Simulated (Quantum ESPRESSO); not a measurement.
**TePb (Fm-3m): what a setting does to the phonons**

Aim: how the phonons of TePb (Fm-3m) move with one setting, and at what cost.

Program: Quantum ESPRESSO 7.5. Level of theory: DFT LDA, scalar-relativistic, plane waves, PseudoDojo norm-conserving pseudopotentials. Results are calculated unless marked as measured.

The experiments to compare with:

For PbTe, rocksalt (melt-grown single-crystal fragment, about 42 um across, 125 K), “Correlated local dipoles in PbTe” (2017, arxiv:1709.02863) gives, by single-crystal x-ray diffraction: lattice constant a (cubic lattice constant a at 125 K) 6.4397 ± 0.0001 Å.

“Lattice Properties of PbX (X = S, Se, Te): Experimental Studies and ab initio Calculations Including Spin-Orbit Effects” (2008, arxiv:0808.3152) quotes from earlier work for PbTe, rock salt (bulk crystal, 300 K): infrared mode (TO at Gamma) 32 cm⁻¹ [soft, strongly temperature-dependent mode (18 cm-1 at 5 K); room-temperature value not …].

Most raw output is cut from this account.

## Step 1: Starting point

It takes space group Fm-3m (No. 225, cubic). Conventional cell: a = 6.462 Å, b = 6.462 Å, c = 6.462 Å, α = 90.00°, β = 90.00°, γ = 90.00°. Nearest to Te lie 6 Pb at 3.23 Å. Nearest to Pb lie 6 Te at 3.23 Å. Farther neighbours and most contacts between anions are not listed.

## Step 2: A probe with smearing

Before anything dear is run, a loose run with smearing shows whether this is a metal and how far the cell is from rest.

The input, probe.in:

```
 &control
    calculation='scf',
    prefix='x',
    outdir='./tmp',
    pseudo_dir='./pseudo',
    tprnfor=.true.,
    tstress=.true.,
    verbosity='high',
 /
 &system
    ibrav=2,
    celldm(1)=12.21141022,
    nat=2,
    ntyp=2,
    ecutwfc=82.0,
    occupations='smearing',
    smearing='gaussian',
    degauss=0.01,
 /
 &electrons
    conv_thr=1.0d-07,
    mixing_beta=0.7,
    electron_maxstep=100,
 /
ATOMIC_SPECIES
 Te    127.6000  Te.upf
 Pb    207.2000  Pb.upf
ATOMIC_POSITIONS crystal
 Te     0.500000000   0.500000000   0.500000000
 Pb     0.000000000   0.000000000   0.000000000
K_POINTS automatic
 6 6 6 0 0 0
```

Launch:

```sh
$ OMP_NUM_THREADS=1 mpirun -n 8 pw.x -nk 8 -in probe.in > probe.out
```

It took 5.2 s on 8 MPI ranks of Intel Xeon at 2.70GHz, shared host.

Numbers from this step:

```
volume per atom   : 33.73 Å³
pressure          : -1.707 GPa
gap on the k-mesh : 0.6554 eV
```

A gap of 0.66 eV opens on this mesh, so the crystal is taken as an insulator; the start stands at -1.7 GPa.

## Step 3: Relaxing the cell and atoms

The harmonic expansion starts where the forces on the atoms vanish, and stress shifts the frequencies, so cell and atoms are relaxed with tight thresholds.

The input, relax.in:

```
 &control
    calculation='vc-relax',
    prefix='x',
    outdir='./tmp',
    pseudo_dir='./pseudo',
    tprnfor=.true.,
    tstress=.true.,
    forc_conv_thr=2.0d-05,
    etot_conv_thr=1.0d-07,
    nstep=40,
 /
 &system
    ibrav=2,
    celldm(1)=12.21141022,
    nat=2,
    ntyp=2,
    ecutwfc=82.0,
    occupations='fixed',
    nbnd=17,
 /
 &electrons
    conv_thr=1.0d-11,
    mixing_beta=0.7,
    electron_maxstep=100,
 /
 &ions
 /
 &cell
    press_conv_thr=0.2,
 /
ATOMIC_SPECIES
 Te    127.6000  Te.upf
 Pb    207.2000  Pb.upf
ATOMIC_POSITIONS crystal
 Te     0.500000000   0.500000000   0.500000000
 Pb     0.000000000   0.000000000   0.000000000
K_POINTS automatic
 8 8 8 0 0 0
```

Launch:

```sh
$ OMP_NUM_THREADS=1 mpirun -n 8 pw.x -nk 8 -in relax.in > relax.out
```

Wall time 72 s (8 MPI ranks); 9.5 min of CPU time.

The steps of the relaxation:

```
step  energy less that of the first step (eV)  largest force (eV/Å)  pressure (GPa)  volume (Å³)
   1                                   0.0000                0.0000           -1.72        67.46
   2                                  -0.0056                0.0000           -1.35        66.87
   3                                  -0.0114                0.0000           -0.77        65.99
   4                                  -0.0140                0.0000            0.04        64.88
   5                                  -0.0140                0.0000            0.00        64.94
   6                                  -0.0140                0.0000            0.00        64.94
   7                                  -0.0138                0.0000            0.00        64.94
```

```
conventional cell, symmetrised  before  after  change
                         a (Å)   6.462  6.380  -1.3 %
                         b (Å)   6.462  6.380  -1.3 %
                         c (Å)   6.462  6.380  -1.3 %
              volume (Å³/atom)   33.73  32.47  -3.7 %
```

The relaxed structure:

```
Te Pb
1.0
    -3.19020    0.00000    3.19020
     0.00000    3.19020    3.19020
    -3.19020    3.19020    0.00000
Te Pb
1 1
Cartesian
  -3.1902 3.1902 3.1902
  0.0000 0.0000 0.0000
```

The last row of the table of steps is pw.x's closing run on a basis chosen anew for the final cell, so its energy can jump.

Numbers from this step:

* volume per atom: 32.47 Å³
* pressure: -0.003000 GPa
* gap on the k-mesh: 0.5755 eV

The volume changes by -3.7 % from the cell with which this run began.

## Step 4: Self-consistent run for the response

The response is built on this ground state, so it is converged far tighter than an energy would need. With a gap, occupations are fixed, which also allows the response to an electric field.

The input, scf.in:

```
 &control
    calculation='scf',
    prefix='x',
    outdir='./tmp',
    pseudo_dir='./pseudo',
    tprnfor=.true.,
    tstress=.true.,
 /
 &system
    ibrav=2,
    celldm(1)=12.05719318,
    nat=2,
    ntyp=2,
    ecutwfc=82.0,
    occupations='fixed',
    nbnd=17,
 /
 &electrons
    conv_thr=1.0d-12,
    mixing_beta=0.7,
    electron_maxstep=100,
 /
ATOMIC_SPECIES
 Te    127.6000  Te.upf
 Pb    207.2000  Pb.upf
ATOMIC_POSITIONS crystal
 Te     0.500000000   0.500000000   0.500000000
 Pb     0.000000000   0.000000000   0.000000000
K_POINTS automatic
 8 8 8 0 0 0
```

Launch:

```sh
$ OMP_NUM_THREADS=1 mpirun -n 8 pw.x -nk 8 -in scf.in > scf.out
```

Run time: 16 s. Hardware: 8 MPI ranks; 2 min of CPU time.

The cell stands at -0.0030 GPa, close enough for phonons.

## Step 5: Zone-centre response

At q = 0 one unit cell holds all displacements; symmetry groups them into irreducible representations that are solved one by one. The response to a field gives ε∞ and the Born charges, which polar modes need.

The input, ph.in:

```
phonons
 &inputph
    prefix='x',
    outdir='./tmp',
    fildyn='g.dyn',
    tr2_ph=1.0d-18,
    epsil=.true.,
 /
0.000000000000 0.000000000000 0.000000000000
```

Launch:

```sh
$ OMP_NUM_THREADS=1 mpirun -n 8 ph.x -nk 8 -in ph.in > ph.out
```

Wall time 5.8 min (8 MPI ranks).

Numbers from this step:

* miss of the charge sum rule: 0.05540 e
* largest acoustic frequency at the zone centre before the sum rule: 0.96 cm⁻¹
* highest optical zone-centre mode (no LO-TO term): 44.87 cm⁻¹
* lowest optical zone-centre mode: 44.87 cm⁻¹
* mean high-frequency dielectric constant: 34.58
* largest Born charge in size (third of the trace): 5.901 e

Born charge (rows field, columns displacement), before the sum rule (e), principal values of the symmetric part by kind of site:

```
atom  atoms with these values    low  middle   high   mean
 Te1                        1  -5.90   -5.90  -5.90  -5.90
 Pb2                        1   5.85    5.85   5.85   5.85
```

In full for Pb2:

```
5.85 0.00 0.00
0.00 5.85 0.00
0.00 0.00 5.85
```

High-frequency dielectric tensor:

```
34.58  0.00  0.00
 0.00 34.58  0.00
 0.00  0.00 34.58
```

The acoustic modes at Γ come out as far as 1.0 cm⁻¹ from zero, where they should vanish, a small numerical error; the Born charges miss their sum rule by 0.055 e, too much: mesh or cutoff is short for the field response.

## Step 6: Zone-centre analysis

A rigid shift of the crystal must cost nothing, but grids and finite bases break this; the acoustic sum rule is imposed before the matrix is diagonalised again. With Born charges the intensities follow, and the static dielectric tensor.

The input, dynmat.in:

```
 &input
    fildyn='g.dyn',
    asr='simple',
    fileig='dynmat.eig',
    lperm=.true.,
 /
```

Launch:

```sh
$ dynmat.x -in dynmat.in > dynmat.out
```

Elapsed: 0.74 s, on 1 thread.

Read from the output:

| Item | Value |
| --- | --- |
| highest optical zone-centre mode (no LO-TO term) | 44.83 cm⁻¹ |
| lowest optical zone-centre mode | 44.83 cm⁻¹ |
| mean static dielectric constant | 199.3 |

Unit eigenvectors of the mass-weighted matrix after the sum rule; no LO-TO term. The modes at Γ (shares of kinetic energy by element, %):

```
mode  frequency (cm⁻¹)  symmetry  Te %  Pb %
   1               0.0  acoustic    38    62
   2               0.0  acoustic    38    62
   3               0.0  acoustic    38    62
   4              44.8       T1u    62    38
   5              44.8       T1u    62    38
   6              44.8       T1u    62    38
```

Displacements in mode 5 (44.8 cm⁻¹), the largest set to 1:
```
Te1  0.00  0.00  1.00
Pb2  0.00  0.00 -0.62
```

Degenerate modes summed, no LO-TO term. Infrared lines, with heights relative to the strongest:

```
position (cm⁻¹)  lines merged  label  IR intensity, relative
             45             3    T1u                     100
```

Static dielectric tensor (ions relaxed, fixed cell):

```
199.3   0.0   0.0
  0.0 199.3   0.0
  0.0   0.0 199.3
```

The rule moves no optical mode by more than 0.1 cm⁻¹.

## Step 7: The LO-TO splitting (1 0 0)

A longitudinal polar mode sets up a macroscopic field that stiffens it; the term hangs on the direction from which q goes to zero.

The input, dynmat.in:

```
 &input
    fildyn='g.dyn',
    asr='simple',
    fileig='dynmat.eig',
    q(1)=1.0,
    q(2)=0.0,
    q(3)=0.0,
 /
```

Launch:

```sh
$ dynmat.x -in dynmat.in > dynmat.out
```

It took 0.67 s on 1 thread.

This step gave:

| Quantity | Value |
| --- | --- |
| highest mode moved by the LO-TO term | 107.6 cm⁻¹ |

Zone-centre frequencies as printed; negative means imaginary. Modes:

```
mode  frequency (cm⁻¹)
   1                 0
   2                 0
   3                 0
   4             44.83
   5             44.83
   6             107.6
```

The field moves one mode, from 45 to 108 cm⁻¹; the others stay.

## Step 8: Self-consistent run for the response, cutoff 29 Ry

Energy, stress and frequencies converge at unlike rates, so the cutoff is scanned on the frequencies themselves.

Changes to scf.in since step 4:

```diff
@@ -13,3 +13,3 @@
     ntyp=2,
-    ecutwfc=82.0,
+    ecutwfc=29.0,
     occupations='fixed',
```

Launch:

```sh
$ OMP_NUM_THREADS=1 mpirun -n 8 pw.x -nk 8 -in scf.in > scf.out
```

The job ended after 4.1 s (8 MPI ranks).

## Step 9: Linear response at Γ, cutoff 29 Ry

It starts from a fresh copy of the ground state of step 8.

Changes to ph.in since step 5:

```diff
@@ -4,3 +4,3 @@
     outdir='./tmp',
-    fildyn='g.dyn',
+    fildyn='s.dyn',
     tr2_ph=1.0d-18,
```

Launch:

```sh
$ OMP_NUM_THREADS=1 mpirun -n 8 ph.x -nk 8 -in ph.in > ph.out
```

The job ended after 62 s (8 MPI ranks; 8.2 min of CPU time).

## Step 10: Self-consistent run for the response, cutoff 41 Ry

Changes to scf.in since step 8:

```diff
@@ -13,3 +13,3 @@
     ntyp=2,
-    ecutwfc=29.0,
+    ecutwfc=41.0,
     occupations='fixed',
```

Launch:

```sh
$ OMP_NUM_THREADS=1 mpirun -n 8 pw.x -nk 8 -in scf.in > scf.out
```

The job ended after 6 s (8 MPI ranks).

## Step 11: Zone-centre response, cutoff 41 Ry

It starts from a fresh copy of the ground state of step 10.

ph.in is that of step 9.

Launch:

```sh
$ OMP_NUM_THREADS=1 mpirun -n 8 ph.x -nk 8 -in ph.in > ph.out
```

Elapsed: 1.8 min, on 8 MPI ranks; 14 min of CPU time.

## Step 12: Ground state, cutoff 53 Ry

Changes to scf.in since step 10:

```diff
@@ -13,3 +13,3 @@
     ntyp=2,
-    ecutwfc=41.0,
+    ecutwfc=53.0,
     occupations='fixed',
```

Launch:

```sh
$ OMP_NUM_THREADS=1 mpirun -n 8 pw.x -nk 8 -in scf.in > scf.out
```

The job ended after 8.4 s (8 MPI ranks).

## Step 13: Linear response at Γ, cutoff 53 Ry

It starts from a fresh copy of the ground state of step 12.

ph.in is that of step 11.

Launch:

```sh
$ OMP_NUM_THREADS=1 mpirun -n 8 ph.x -nk 8 -in ph.in > ph.out
```

Wall time 2.7 min (8 MPI ranks).

## Step 14: Self-consistent run for the response, cutoff 66 Ry

Changes to scf.in since step 12:

```diff
@@ -13,3 +13,3 @@
     ntyp=2,
-    ecutwfc=53.0,
+    ecutwfc=66.0,
     occupations='fixed',
```

Launch:

```sh
$ OMP_NUM_THREADS=1 mpirun -n 8 pw.x -nk 8 -in scf.in > scf.out
```

Elapsed: 14 s, on 8 MPI ranks; 1.8 min of CPU time.

## Step 15: Linear response at Γ, cutoff 66 Ry

It starts from a fresh copy of the ground state of step 14.

ph.in is that of step 13.

Launch:

```sh
$ OMP_NUM_THREADS=1 mpirun -n 8 ph.x -nk 8 -in ph.in > ph.out
```

Elapsed: 4.1 min, on 8 MPI ranks; 32 min of CPU time.

The highest optical mode without the LO-TO term lies at 44.8 cm⁻¹, +0.0 from the run before.

## Step 16: Linear response at Γ, cutoff 82 Ry

It starts from a fresh copy of the ground state of step 4.

ph.in is that of step 15.

Elapsed: 5 min, on 8 MPI ranks; 40 min of CPU time.

The highest optical mode without the LO-TO term lies at 44.9 cm⁻¹, +0.0 from the run before.

## Step 17: Self-consistent run for the response, cutoff 102 Ry

Changes to scf.in since step 14:

```diff
@@ -13,3 +13,3 @@
     ntyp=2,
-    ecutwfc=66.0,
+    ecutwfc=102.0,
     occupations='fixed',
```

Launch:

```sh
$ OMP_NUM_THREADS=1 mpirun -n 8 pw.x -nk 8 -in scf.in > scf.out
```

Wall time 30 s (8 MPI ranks); 3.9 min of CPU time.

## Step 18: Zone-centre response, cutoff 102 Ry

It starts from a fresh copy of the ground state of step 17.

ph.in is that of step 16.

Launch:

```sh
$ OMP_NUM_THREADS=1 mpirun -n 8 ph.x -nk 8 -in ph.in > ph.out
```

It took 6.7 min on 8 MPI ranks.

The highest optical mode without the LO-TO term lies at 44.9 cm⁻¹, -0.0 from the run before.

## Step 19: The series together: ecutwfc

No sum rule. Series, by row:

```
ecutwfc (Ry)  mode 1 (cm⁻¹)  mode 2 (cm⁻¹)  mode 3 (cm⁻¹)  mode 4 (cm⁻¹)  mode 5 (cm⁻¹)  mode 6 (cm⁻¹)  mean ε∞  pressure (GPa)  CPU time (s)
          29          -2.15          -2.15          -2.15           40.7           40.7           40.7    27.98          -655.1         521.2
          41           0.89           0.89           0.89          49.03          49.03          49.03     33.2          -185.2         907.7
          53           0.21           0.21           0.21          44.82          44.82          44.82    34.45          -25.39          1371
          66           0.52           0.52           0.52          44.84          44.84          44.84    34.58           -0.69          2051
          82           0.96           0.96           0.96          44.87          44.87          44.87    34.58               0          2502
         102           1.05           1.05           1.05          44.86          44.86          44.86    34.58               0          3448
```

Shifts of the modes along the series. The frequency less that of the tightest run, optical mode 1 by ecutwfc:

```
ecutwfc (Ry)  frequency less that of the tightest run, optical mode 1 (cm⁻¹)
        29.0                                                           -4.16
        41.0                                                            4.17
        53.0                                                           -0.04
        66.0                                                           -0.02
        82.0                                                            0.01
       102.0                                                               0
```

The optical modes lie up to 4.2 cm⁻¹ from the reference run of the series, and 0.01 cm⁻¹ in the run next to it. These are the frequencies of ph.x before the sum rule.

## Step 20: Self-consistent run for the response, k mesh 2×2×2

Changes to scf.in since step 17:

```diff
@@ -13,3 +13,3 @@
     ntyp=2,
-    ecutwfc=102.0,
+    ecutwfc=82.0,
     occupations='fixed',
@@ -29,2 +29,2 @@
 K_POINTS automatic
- 8 8 8 0 0 0
+ 2 2 2 0 0 0
```

Launch:

```sh
$ OMP_NUM_THREADS=1 mpirun -n 8 pw.x -nk 2 -in scf.in > scf.out
```

It took 3.2 s on 8 MPI ranks.

## Step 21: Linear response at Γ, k mesh 2×2×2

The response is a sum over the zone, so the k mesh is scanned at a fixed cell.

It starts from a fresh copy of the ground state of step 20.

ph.in is that of step 18.

Launch:

```sh
$ OMP_NUM_THREADS=1 mpirun -n 8 ph.x -nk 2 -in ph.in > ph.out
```

Run time: 56 s. Hardware: 8 MPI ranks.

## Step 22: Ground state, k mesh 3×3×3

Changes to scf.in since step 20:

```diff
@@ -29,2 +29,2 @@
 K_POINTS automatic
- 2 2 2 0 0 0
+ 3 3 3 0 0 0
```

Launch:

```sh
$ OMP_NUM_THREADS=1 mpirun -n 8 pw.x -nk 4 -in scf.in > scf.out
```

Wall time 3 s (8 MPI ranks).

## Step 23: Linear response at Γ, k mesh 3×3×3

It starts from a fresh copy of the ground state of step 22.

ph.in is that of step 21.

Launch:

```sh
$ OMP_NUM_THREADS=1 mpirun -n 8 ph.x -nk 4 -in ph.in > ph.out
```

Wall time 61 s (8 MPI ranks).

## Step 24: Self-consistent run for the response, k mesh 4×4×4

Changes to scf.in since step 22:

```diff
@@ -29,2 +29,2 @@
 K_POINTS automatic
- 3 3 3 0 0 0
+ 4 4 4 0 0 0
```

Launch:

```sh
$ OMP_NUM_THREADS=1 mpirun -n 8 pw.x -nk 8 -in scf.in > scf.out
```

Elapsed: 5.7 s, on 8 MPI ranks; 43 s of CPU time.

## Step 25: Linear response at Γ, k mesh 4×4×4

It starts from a fresh copy of the ground state of step 24.

ph.in is that of step 23.

Launch:

```sh
$ OMP_NUM_THREADS=1 mpirun -n 8 ph.x -nk 8 -in ph.in > ph.out
```

Elapsed: 79 s, on 8 MPI ranks; 10 min of CPU time.

## Step 26: Ground state, k mesh 6×6×6

Changes to scf.in since step 24:

```diff
@@ -29,2 +29,2 @@
 K_POINTS automatic
- 4 4 4 0 0 0
+ 6 6 6 0 0 0
```

Launch:

```sh
$ OMP_NUM_THREADS=1 mpirun -n 8 pw.x -nk 8 -in scf.in > scf.out
```

Wall time 7.8 s (8 MPI ranks).

## Step 27: Linear response at Γ, k mesh 6×6×6

It starts from a fresh copy of the ground state of step 26.

ph.in is that of step 25.

Launch:

```sh
$ OMP_NUM_THREADS=1 mpirun -n 8 ph.x -nk 8 -in ph.in > ph.out
```

Elapsed: 2.9 min, on 8 MPI ranks; 23 min of CPU time.

## Step 28: Linear response at Γ, k mesh 8×8×8

It starts from a fresh copy of the ground state of step 4.

ph.in is that of step 27.

It took 5.2 min on 8 MPI ranks.

The highest optical mode without the LO-TO term lies at 44.9 cm⁻¹, +8.3 from the run before.

## Step 29: Ground state, k mesh 12×12×12

Changes to scf.in since step 26:

```diff
@@ -29,2 +29,2 @@
 K_POINTS automatic
- 6 6 6 0 0 0
+ 12 12 12 0 0 0
```

Launch:

```sh
$ OMP_NUM_THREADS=1 mpirun -n 8 pw.x -nk 8 -in scf.in > scf.out
```

Run time: 24 s. Hardware: 8 MPI ranks.

## Step 30: Zone-centre response, k mesh 12×12×12

It starts from a fresh copy of the ground state of step 29.

ph.in is that of step 28.

Launch:

```sh
$ OMP_NUM_THREADS=1 mpirun -n 8 ph.x -nk 8 -in ph.in > ph.out
```

Wall time 8 min (8 MPI ranks).

The highest optical mode without the LO-TO term lies at 48.7 cm⁻¹, +3.8 from the run before.

## Step 31: The series together: k divisions

No sum rule. Series, by row:

```
k divisions (longest)  mode 1 (cm⁻¹)  mode 2 (cm⁻¹)  mode 3 (cm⁻¹)  mode 4 (cm⁻¹)  mode 5 (cm⁻¹)  mode 6 (cm⁻¹)  mean ε∞  pressure (GPa)  CPU time (s)
                    2         -219.6         -219.6         -219.6          -1.03          -1.03          -1.03    729.2            8.11         464.8
                    3         -23.85         -23.85         -23.85           0.82           0.82           0.82     13.7           -0.07         505.1
                    4         -40.02         -40.02         -40.02           1.05           1.05           1.05    55.12            0.01         671.7
                    6          -0.51          -0.51          -0.51          36.53          36.53          36.53    36.43            0.01          1437
                    8           0.96           0.96           0.96          44.87          44.87          44.87    34.58               0          2589
                   12            0.4            0.4            0.4          48.66          48.66          48.66    32.75           -0.02          4036
```

Shifts of the modes along the series. Table of frequency less that of the tightest run, optical mode 1 by k divisions:

```
k divisions  frequency less that of the tightest run, optical mode 1 (cm⁻¹)
       2.00                                                            -268
       3.00                                                           -72.5
       4.00                                                           -88.7
       6.00                                                           -12.1
       8.00                                                           -3.79
      12.00                                                               0
```

The loosest runs are far off; in its optical modes the run next to the reference lies 3.79 cm⁻¹ from it.

(Continued in part 2 of 2.)

[Host names and launcher messages were left out of these logs when they were recorded.]

[Logs are printed without paths, hosts, clocks, repeated set-up lines and the standing remarks that a program may print on its own settings, such as how far it seeks lower states.]

[Hosts, paths, dates, database ids (printed as entryN), source tags and the programs' standing remarks are cut or masked in the printed files.]
